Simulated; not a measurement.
**Charge state +1 of Al_Si in Si3N4 (P6_3/m)**

Wanted: the geometry of Al_Si at charge +1 in Si3N4 (P6_3/m), and the states that it brings. We take a cell of 126 host atoms with 1 Si taken out and 1 Al put in.

Program: an electronic-structure code. Level of theory: plane-wave PAW DFT, PBEsol; relaxation and single points of a defect supercell at fixed charge in a uniform background. Results are calculated unless marked as measured.

### 1. The structure

The cell holds 126 atoms: 53 Si, 72 N and 1 Al. Cell: a = 13.206 Å, b = 13.206 Å, c = 8.731 Å, α = 90.0°, β = 90.0°, γ = 120.0°. It derives from Si3N4 (space group P6_3/m). Nearest the centre at fractional (0.353, 0.473, 0.583): Al44 at 0.00 Å, N62 at 1.73 Å, N113 at 1.74 Å, N71 at 1.74 Å, N67 at 1.74 Å, Si86 at 2.91 Å, Si2 at 2.91 Å, Si56 at 3.00 Å. The cell carries charge +1.

Screening for the image-charge correction: ε∞ = (4.29, 4.29, 4.37), ε0 = (8.29, 8.29, 8.25), from a response run on this crystal (DFPT, PBEsol) at that run's own cell.

The cell's shortest repeat is 8.7 Å.

Spin is on, and the cell's moment is fixed at 2 μB.

### 2. Relaxation, PBEsol

Each atom starts 0.05 Å or so off its site in a random direction: a symmetric start keeps its symmetry, and would miss off-centre moves and Jahn–Teller distortions. Forces are taken at one point at (¼, ¼, ¼). The cell holds 1 electron fewer than the neutral one, with a uniform background that keeps it neutral on the whole. The moment is locked at 2 μB to get this spin state; other moments, where tried, are runs of their own.

qp1_M2.relax/input.yaml

```yaml
crystal:
  lattice:
    - [11.43668588, 6.60297367, 0.0]
    - [-11.43668588, 6.60297367, 0.0]
    - [0.0, 0.0, 8.73076733]
  atoms:
    - { symbol: Si, position: [0.01950046, 0.80655545, 0.25] }
    - { symbol: Si, position: [0.3528338, 0.47322211, 0.25] }
    - { symbol: Si, position: [0.68616713, 0.13988878, 0.25] }
    - { symbol: Si, position: [0.21294502, 0.01950046, 0.08333333] }
    - { symbol: Si, position: [0.54627835, 0.68616713, 0.08333333] }
    - { symbol: Si, position: [0.87961168, 0.3528338, 0.08333333] }
    - { symbol: Si, position: [0.13988878, 0.45372165, 0.08333333] }
    - { symbol: Si, position: [0.47322211, 0.12038832, 0.08333333] }
    - { symbol: Si, position: [0.80655545, 0.78705498, 0.08333333] }
    - { symbol: Si, position: [0.19344455, 0.21294502, 0.25] }
    - { symbol: Si, position: [0.52677789, 0.87961168, 0.25] }
    - { symbol: Si, position: [0.86011122, 0.54627835, 0.25] }
    - { symbol: Si, position: [0.12038832, 0.6471662, 0.25] }
    - { symbol: Si, position: [0.45372165, 0.31383287, 0.25] }
    - { symbol: Si, position: [0.78705498, 0.98049954, 0.25] }
    - { symbol: Si, position: [0.31383287, 0.86011122, 0.08333333] }
    - { symbol: Si, position: [0.6471662, 0.52677789, 0.08333333] }
    - { symbol: Si, position: [0.98049954, 0.19344455, 0.08333333] }
    - { symbol: "N", position: [0.0, 0.66666667, 0.25] }
    - { symbol: "N", position: [0.33333333, 0.33333333, 0.25] }
    - { symbol: "N", position: [0.66666667, 0.0, 0.25] }
    - { symbol: "N", position: [0.0, 0.33333333, 0.08333333] }
    - { symbol: "N", position: [0.33333333, 0.0, 0.08333333] }
    - { symbol: "N", position: [0.66666667, 0.66666667, 0.08333333] }
    - { symbol: "N", position: [0.21345843, 0.45653274, 0.25] }
    - { symbol: "N", position: [0.54679176, 0.12319941, 0.25] }
    - { symbol: "N", position: [0.8801251, 0.78986608, 0.25] }
    - { symbol: "N", position: [0.09025902, 0.8801251, 0.08333333] }
    - { symbol: "N", position: [0.42359235, 0.54679176, 0.08333333] }
    - { symbol: "N", position: [0.75692569, 0.21345843, 0.08333333] }
    - { symbol: "N", position: [0.12319941, 0.57640765, 0.08333333] }
    - { symbol: "N", position: [0.45653274, 0.24307431, 0.08333333] }
    - { symbol: "N", position: [0.78986608, 0.90974098, 0.08333333] }
    - { symbol: "N", position: [0.21013392, 0.09025902, 0.25] }
    - { symbol: "N", position: [0.54346726, 0.75692569, 0.25] }
    - { symbol: "N", position: [0.87680059, 0.42359235, 0.25] }
    - { symbol: "N", position: [0.1198749, 0.21013392, 0.08333333] }
    - { symbol: "N", position: [0.45320824, 0.87680059, 0.08333333] }
    - { symbol: "N", position: [0.78654157, 0.54346726, 0.08333333] }
    - { symbol: "N", position: [0.24307431, 0.78654157, 0.25] }
    - { symbol: "N", position: [0.57640765, 0.45320824, 0.25] }
    - { symbol: "N", position: [0.90974098, 0.1198749, 0.25] }
    - { symbol: Si, position: [0.01950046, 0.80655545, 0.58333333] }
    - { symbol: Al, position: [0.3528338, 0.47322211, 0.58333333] }
    - { symbol: Si, position: [0.68616713, 0.13988878, 0.58333333] }
    - { symbol: Si, position: [0.21294502, 0.01950046, 0.41666667] }
    - { symbol: Si, position: [0.54627835, 0.68616713, 0.41666667] }
    - { symbol: Si, position: [0.87961168, 0.3528338, 0.41666667] }
    - { symbol: Si, position: [0.13988878, 0.45372165, 0.41666667] }
    - { symbol: Si, position: [0.47322211, 0.12038832, 0.41666667] }
    - { symbol: Si, position: [0.80655545, 0.78705498, 0.41666667] }
    - { symbol: Si, position: [0.19344455, 0.21294502, 0.58333333] }
    - { symbol: Si, position: [0.52677789, 0.87961168, 0.58333333] }
    - { symbol: Si, position: [0.86011122, 0.54627835, 0.58333333] }
    - { symbol: Si, position: [0.12038832, 0.6471662, 0.58333333] }
    - { symbol: Si, position: [0.45372165, 0.31383287, 0.58333333] }
    - { symbol: Si, position: [0.78705498, 0.98049954, 0.58333333] }
    - { symbol: Si, position: [0.31383287, 0.86011122, 0.41666667] }
    - { symbol: Si, position: [0.6471662, 0.52677789, 0.41666667] }
    - { symbol: Si, position: [0.98049954, 0.19344455, 0.41666667] }
    - { symbol: "N", position: [0.0, 0.66666667, 0.58333333] }
    - { symbol: "N", position: [0.33333333, 0.33333333, 0.58333333] }
    - { symbol: "N", position: [0.66666667, 0.0, 0.58333333] }
    - { symbol: "N", position: [0.0, 0.33333333, 0.41666667] }
    - { symbol: "N", position: [0.33333333, 0.0, 0.41666667] }
    - { symbol: "N", position: [0.66666667, 0.66666667, 0.41666667] }
    - { symbol: "N", position: [0.21345843, 0.45653274, 0.58333333] }
    - { symbol: "N", position: [0.54679176, 0.12319941, 0.58333333] }
    - { symbol: "N", position: [0.8801251, 0.78986608, 0.58333333] }
    - { symbol: "N", position: [0.09025902, 0.8801251, 0.41666667] }
    - { symbol: "N", position: [0.42359235, 0.54679176, 0.41666667] }
    - { symbol: "N", position: [0.75692569, 0.21345843, 0.41666667] }
    - { symbol: "N", position: [0.12319941, 0.57640765, 0.41666667] }
    - { symbol: "N", position: [0.45653274, 0.24307431, 0.41666667] }
    - { symbol: "N", position: [0.78986608, 0.90974098, 0.41666667] }
    - { symbol: "N", position: [0.21013392, 0.09025902, 0.58333333] }
    - { symbol: "N", position: [0.54346726, 0.75692569, 0.58333333] }
    - { symbol: "N", position: [0.87680059, 0.42359235, 0.58333333] }
    - { symbol: "N", position: [0.1198749, 0.21013392, 0.41666667] }
    - { symbol: "N", position: [0.45320824, 0.87680059, 0.41666667] }
    - { symbol: "N", position: [0.78654157, 0.54346726, 0.41666667] }
    - { symbol: "N", position: [0.24307431, 0.78654157, 0.58333333] }
    - { symbol: "N", position: [0.57640765, 0.45320824, 0.58333333] }
    - { symbol: "N", position: [0.90974098, 0.1198749, 0.58333333] }
    - { symbol: Si, position: [0.01950046, 0.80655545, 0.91666667] }
    - { symbol: Si, position: [0.3528338, 0.47322211, 0.91666667] }
    - { symbol: Si, position: [0.68616713, 0.13988878, 0.91666667] }
    - { symbol: Si, position: [0.21294502, 0.01950046, 0.75] }
    - { symbol: Si, position: [0.54627835, 0.68616713, 0.75] }
    - { symbol: Si, position: [0.87961168, 0.3528338, 0.75] }
    - { symbol: Si, position: [0.13988878, 0.45372165, 0.75] }
    - { symbol: Si, position: [0.47322211, 0.12038832, 0.75] }
    - { symbol: Si, position: [0.80655545, 0.78705498, 0.75] }
    - { symbol: Si, position: [0.19344455, 0.21294502, 0.91666667] }
    - { symbol: Si, position: [0.52677789, 0.87961168, 0.91666667] }
    - { symbol: Si, position: [0.86011122, 0.54627835, 0.91666667] }
    - { symbol: Si, position: [0.12038832, 0.6471662, 0.91666667] }
    - { symbol: Si, position: [0.45372165, 0.31383287, 0.91666667] }
    - { symbol: Si, position: [0.78705498, 0.98049954, 0.91666667] }
    - { symbol: Si, position: [0.31383287, 0.86011122, 0.75] }
    - { symbol: Si, position: [0.6471662, 0.52677789, 0.75] }
    - { symbol: Si, position: [0.98049954, 0.19344455, 0.75] }
    - { symbol: "N", position: [0.0, 0.66666667, 0.91666667] }
    - { symbol: "N", position: [0.33333333, 0.33333333, 0.91666667] }
    - { symbol: "N", position: [0.66666667, 0.0, 0.91666667] }
    - { symbol: "N", position: [0.0, 0.33333333, 0.75] }
    - { symbol: "N", position: [0.33333333, 0.0, 0.75] }
    - { symbol: "N", position: [0.66666667, 0.66666667, 0.75] }
    - { symbol: "N", position: [0.21345843, 0.45653274, 0.91666667] }
    - { symbol: "N", position: [0.54679176, 0.12319941, 0.91666667] }
    - { symbol: "N", position: [0.8801251, 0.78986608, 0.91666667] }
    - { symbol: "N", position: [0.09025902, 0.8801251, 0.75] }
    - { symbol: "N", position: [0.42359235, 0.54679176, 0.75] }
    - { symbol: "N", position: [0.75692569, 0.21345843, 0.75] }
    - { symbol: "N", position: [0.12319941, 0.57640765, 0.75] }
    - { symbol: "N", position: [0.45653274, 0.24307431, 0.75] }
    - { symbol: "N", position: [0.78986608, 0.90974098, 0.75] }
    - { symbol: "N", position: [0.21013392, 0.09025902, 0.91666667] }
    - { symbol: "N", position: [0.54346726, 0.75692569, 0.91666667] }
    - { symbol: "N", position: [0.87680059, 0.42359235, 0.91666667] }
    - { symbol: "N", position: [0.1198749, 0.21013392, 0.75] }
    - { symbol: "N", position: [0.45320824, 0.87680059, 0.75] }
    - { symbol: "N", position: [0.78654157, 0.54346726, 0.75] }
    - { symbol: "N", position: [0.24307431, 0.78654157, 0.91666667] }
    - { symbol: "N", position: [0.57640765, 0.45320824, 0.91666667] }
    - { symbol: "N", position: [0.90974098, 0.1198749, 0.91666667] }
  host:
    repeats: [1, 1, 3]
    atoms:
      - { symbol: Si, position: [0.01950046, 0.80655545, 0.75] }
      - { symbol: Si, position: [0.3528338, 0.47322211, 0.75] }
      # ... 40 more atoms of the perfect host
total_charge: 1
basis:
  ecutwfc: 420
  xc_grid: 2
hamiltonian:
  xc: pbesol
  pseudopotentials: { kind: paw, paw: { folder: soft_1 }, xc_functional: pbe }
kpoints:
  mp_grid: { grid: [1, 1, 1], shift: [0.25, 0.25, 0.25] }
magnetization:
  spin_polarized: true
  initial_magnetization: 2
  spin_locking: { lock_magnetization: hard }
scf:
  occupations: { method: fixed }
  max_iter: 60
output:
  forces: true
  charged_corrections:
    epsilon: [4.29, 4.29, 4.37]
    static_epsilon: [8.29, 8.29, 8.25]
    defect_position: [0.352834, 0.473222, 0.583333]
relax:
  f_tol: 0.02
  max_steps: 80
  random_displacement: { amplitude: 0.05, seed: 5799 }
checkpoint:
  write: "../qp1_M2.relax.run"
  compress: false
  write_wavefunctions: true
  write_every: 100000
```

Started as:

```bash
> dft run input.yaml --threads 8 --pin off --max-ram 22609MiB --backend cpu --events-out ev --progress --plain --runs-dir out
```

Numbers of over 12 decimals in the logs are rounded to 6 here.

Log:

```text
[... repeated set-up lines and file paths are left out, and long positions are rounded to six places ...]
Engine: dft, aarch64-unknown-linux-gnu
Pseudopotentials: kind: paw
Pseudopotential: Si, paw, valence charge 4, recommended cutoff 420 eV (normal), soft_1/Si.paw
Pseudopotential: N, paw, valence charge 5, recommended cutoff 420 eV (normal), soft_1/N.paw
Pseudopotential: Al, paw, valence charge 3, recommended cutoff 420 eV (normal), soft_1/Al.paw
Functional definition: PBEsol
  exchange = pbesol_x
  correlation = pbesol_c
Crystal: 126 atoms, lattice volume = 1318.628 Å³
Basis set: ecut = 420 eV, 25805 PW (Γ), exchange–correlation on 180×180×120 points (8 copies of the dense FFT grid, shifted against one another)
Bands: 414, of which v1, the nominal top of the filled ones, is band 287 counted from 1 (286 counted from 0)
Symmetry: 1 space group operations
k-points: 1
Non-local potential: Si, projectors of the file, l = 0: 2, l = 1: 2, l = 2: 1
Non-local potential: N, projectors of the file, l = 0: 2, l = 1: 2, l = 2: 1
Non-local potential: Al, projectors of the file, l = 0: 2, l = 1: 2, l = 2: 1
PAW form: soft (Blöchl's): semilocal exchange-correlation on the pseudo side does not see the compensation charge
PAW frozen core: Si, regenerated for the run's functional, and the local potential with it (the file was generated under x = pbe(κ = 0.804, μ = 0.219515), c = pbe(β = 0.066725))
PAW frozen core: N, regenerated for the run's functional, and the local potential with it (the file was generated under x = pbe(κ = 0.804, μ = 0.219515), c = pbe(β = 0.066725))
PAW frozen core: Al, regenerated for the run's functional, and the local potential with it (the file was generated under x = pbe(κ = 0.804, μ = 0.219515), c = pbe(β = 0.066725))
PAW one-centre angular grid: Si, 110 points (default); XC on 64 Gauss nodes
PAW one-centre angular grid: N, 110 points (default); XC on 64 Gauss nodes
PAW one-centre angular grid: Al, 110 points (default); XC on 64 Gauss nodes
Initial density: superposition of atomic densities (chi_scale 0.1, normalization cell, long waves kept (reshape's long-wave potential 0.03 eV rms))
Starting moments: Σ|m| = 2 μB on 126 of 126 sites
Initial wavefunctions: pseudopotential atomic-orbital guess
Functional: x = pbesol(κ = 0.804, μ = 0.123457), c = pbesol(β = 0.046)
SCF iter   1: F=—  HF=-60966.514592 eV  |F-HF|=—  |Δ(HF+E_count)|=         —  Δρ=7.51e-2 (↑7.51e-2 ↓7.38e-2)  dr2=3.10e2  dr2_m=6.21e-2  M=2.000 μB ∫|m|=2.006 μB  β_m=0.30  ethr=3.10e-3  ⟨swp⟩=7.0  Hψ=3290  notcnv=0  defer=240
preconditioner: auto → Resta (q_TF=auto, 2.375 Å⁻¹)  ε∞=3.6  [insulator: Δε(μ)=0.119 eV  Ē_g=15.324 eV  n_scr=282 (ndim 8)  ℏωp=24.5 eV  f_vac=0.009  ε∞_Penn≈3.6]
spin=Collinear: Resta preconditioning applied to the charge; magnetization (m = ρ↑ − ρ↓) channel mixes plain (no charge-response kernel on spin).
SCF iter   2: F=—  HF=-60891.587288 eV  |F-HF|=—  |Δ(HF+E_count)|=    7.49e1  Δρ=3.85e-2 (↑3.83e-2 ↓3.85e-2)  dr2=7.87e1  dr2_m=2.33e-1  M=2.000 μB ∫|m|=2.054 μB  β_m=0.44  ethr=3.10e-3  ⟨swp⟩=3.0  Hψ=1428  notcnv=0  defer=249
SCF iter   3: F=—  HF=-60870.099573 eV  |F-HF|=—  |Δ(HF+E_count)|=    2.15e1  Δρ=1.74e-2 (↑1.46e-2 ↓1.74e-2)  dr2=1.10e1  dr2_m=1.52e-1  M=2.000 μB ∫|m|=2.360 μB  β_m=0.51  ethr=3.10e-3  ⟨swp⟩=3.5  Hψ=1177  notcnv=0  defer=249
SCF iter   4: F=—  HF=-60868.913725 eV  |F-HF|=—  |Δ(HF+E_count)|=    1.19e0  Δρ=1.11e-2 (↑7.64e-3 ↓1.11e-2)  dr2=4.39e0  dr2_m=1.53e-1  M=2.000 μB ∫|m|=2.202 μB  β_m=0.54  ethr=1.92e-3  ⟨swp⟩=3.0  Hψ=1288  notcnv=0  defer=249
SCF iter   5: F=—  HF=-60868.518356 eV  |F-HF|=—  |Δ(HF+E_count)|=   3.95e-1  Δρ=5.44e-3 (↑2.52e-3 ↓5.44e-3)  dr2=1.11e0  dr2_m=5.67e-2  M=2.000 μB ∫|m|=2.207 μB  β_m=0.48  ethr=7.65e-4  ⟨swp⟩=2.0  Hψ=809  notcnv=0  defer=249
[...]
Stability checked in part: among states of this total moment the steps that led to this state did not find it unstable. No probe was made; neither looks for a lower state of another moment (fixed_total_moment; see scf.lower_state_search)
Magnetization: 2.0000 μB (288.0000 up, 286.0000 down)
Absolute magnetization: 2.1584 μB (∫|ρ↑−ρ↓|, with the PAW one-centre terms)
Spin contamination: 0.0015 ħ² per cell (⟨S²⟩ above its minimum at these occupations)
Per-site moments (μB) at R_I (Å): [(-0.000169411, 0.714712), (-0.000321938, 0.698416), (-0.000111298, 0.713259), [... 123 left out ...]
Free energy (F): -60873.682523 eV
Harris-Foulkes:  -60873.682523 eV  (|F-HF|=1.54e-9)
Internal energy: -60873.682523 eV  (E = F + TS)
E sigma→0 (E₀):  -60873.682523 eV
Fermi energy:    7.802986 (↑ 7.802986, ↓ 7.787709) eV
--- Per-component energies (eV) ---
  E_band       = 457.411870
  E_kinetic    = 11914.689584
  E_local      = -18262.230244  (includes V_loc(G=0)·N_el)
  E_nonlocal   = 3661.834400
  E_hartree    = 6420.458058
  E_xc         = -7344.766050
  E_vxc        = -8098.996908  (∫ρ·V_xc dr)
  E_paw        = -35753.215038  (= ΣΔE_a)
  E_vpaw       = -1598.866003  (= ΣTr[D̂ρ^β])
  E_aug_tail   = 0.064496  (compensation charges beyond the density's cutoff)
  E_ewald      = -21514.232700
  E_core_change = 3.714971  (= ΣΔE_core)
  E_smearing   = -0.000000  (= −TS)
  E_closure    = 0.000000  (closes the sum)
  E_deformation_potential = 16.276322  (in the stress; not in F)
  Σ components = -60873.682523   (vs F -60873.682523, Δ=0.00e0)
--- Forces (eV/Å), atoms counted from 1 ---
  atom   1  Si     0.01014709    -0.00346163     0.00143216
  atom   2  Si    -0.00640082     0.00395569    -0.01916880
  [... 41 atoms left out ...]
  atom  44  Al     0.00039580     0.01307963     0.00182232
  [... 7 atoms left out ...]
  atom  52  Si    -0.00098776     0.00819191     0.00178068
  [... 3 atoms left out ...]
  atom  56  Si    -0.00141985    -0.00027192     0.00012042
  [... 5 atoms left out ...]
  atom  62  N      0.00074574    -0.00492649    -0.00004689
  [... 4 atoms left out ...]
  atom  67  N      0.00359224     0.00173113    -0.00012112
  [... 3 atoms left out ...]
  atom  71  N      0.00483183    -0.00015513    -0.00278276
  [... 14 atoms left out ...]
  atom  86  Si    -0.00853201     0.00525956     0.01789298
  [... 2 atoms left out ...]
  atom  89  Si    -0.00165531    -0.00901810    -0.00345968
  [... 23 atoms left out ...]
  atom 113  N      0.00514354    -0.00211234    -0.00049964
  [... 13 atoms left out ...]
  max |Σ_I F_I| component: 1.43e-5 eV/Å
--- Charged-cell corrections in eV (Makov–Payne, q = +1.000 e, ε = [8.290, 8.290, 8.250]) ---
  F (periodic)     = -60873.682523  (uncorrected; the corrections below are reported, never added to it)
  E_corr1          = +0.218289  (monopole, q²α_M/2ε̄L, of the cell on which ε is isotropic)
  F Makov-Payne    = -60873.464234  (F + E_corr1; no measured alignment; for a localised charge, not one spread in a band: unchecked)
  no potential alignment in this run, which stands beside a crystal: run the host's input off dft write-host-input, and read the two finished runs by dft place-levels (neither reads a slab, a wire or a sheet, whose cell leaves a vacuum)
--- Band table (eV) ---
  k-point 0 ↑: bands = ["-9.8842", "-9.7383", "-9.6672", "-9.2507", [... 406 left out ...] "17.1583", "17.1768", "17.1906", "17.2082"]
  k-point 0 ↓: bands = ["-9.8639", "-9.7196", "-9.6395", "-9.2290", [... 406 left out ...] "17.1709", "17.1890", "17.2018", "17.2191"]
--- Relaxed structure (6 steps of the walk, 6 accepted, 0 SCFs on fresh bases) ---
  F+E_penalty+E_count = -60873.68252328 eV   max|allowed force component| = 1.917e-2 eV/Å
  atoms:
    - { symbol: Si, position: [0.018942, 0.806166, 0.249413] }
    - { symbol: Si, position: [0.353154, 0.475292, 0.249926] }
    [... 41 atoms left out ...]
    - { symbol: Al, position: [0.354419, 0.474770, 0.583197] }
    [... 7 atoms left out ...]
    - { symbol: Si, position: [0.191879, 0.209021, 0.583432] }
    [... 3 atoms left out ...]
    - { symbol: Si, position: [0.454860, 0.312248, 0.583399] }
    [... 5 atoms left out ...]
    - { symbol: N, position: [0.332030, 0.325111, 0.583519] }
    [... 4 atoms left out ...]
    - { symbol: N, position: [0.206531, 0.454905, 0.583289] }
    [... 3 atoms left out ...]
    - { symbol: N, position: [0.428122, 0.550187, 0.407285] }
    [... 14 atoms left out ...]
    - { symbol: Si, position: [0.353103, 0.475324, 0.916485] }
    [... 2 atoms left out ...]
    - { symbol: Si, position: [0.547063, 0.686957, 0.751836] }
    [... 23 atoms left out ...]
    - { symbol: N, position: [0.428062, 0.550208, 0.759148] }
    [... 13 atoms left out ...]
[key lines of the parts left out:]
SCF converged after 10 iterations
```

Run time: 4.5 min. Hardware: 8 threads of Arm Neoverse V2, shared host; peak memory 5.6 GiB; 34 min of CPU time.

The steps of the relaxation:

```tsv
step	energy less that of the first step (eV)	largest force component (eV/Å)
1	0.0000	3.7971
2	-3.2533	2.2707
3	-5.1881	0.3026
4	-5.2170	0.0930
5	-5.2206	0.0411
6	-5.2210	0.0192
```

The atoms that moved most (Å, from the sites as typed, ahead of the random displacement, the mean shift of all atoms taken out):

```tsv
atom	dx	dy	dz	length
N71	0.013	0.055	-0.082	0.099
N62	0.079	-0.060	0.002	0.099
N113	0.012	0.055	0.080	0.098
N67	-0.061	-0.054	0.000	0.081
N76	0.012	-0.057	0.000	0.058
N35	0.003	0.044	-0.012	0.046
N119	0.002	0.044	0.010	0.046
Si52	0.027	-0.034	0.001	0.043
```

The largest force component ends at 0.0192 eV/Å, within the tolerance of 0.02 eV/Å. The energy fell by 5.22 eV, counted from the randomly displaced start.

Neighbours of Al44 at the end:

```tsv
atom	distance (Å)
N71	1.824
N113	1.825
N67	1.836
N62	1.846
Si2	2.910
Si86	2.910
Si56	3.035
Si47	3.060
Si89	3.060
Si52	3.064
N83	3.077
Si49	3.088
Si91	3.089
```

(Continued in part 2 of 2.)

[Logs are printed without paths, hosts, clocks, repeated set-up lines and the standing remarks that a program may print on its own settings, such as how far it seeks lower states.]

[Hosts, paths, dates, database ids (printed as entryN), source tags and the programs' standing remarks are cut or masked in the printed files.]

[A defect's name tells the site on which it was built; relaxed atoms can leave that site.]

[For some hosts the program warned that the k-mesh of the response run may be too coarse for force constants and the static dielectric constant; such warnings are not shown here.]
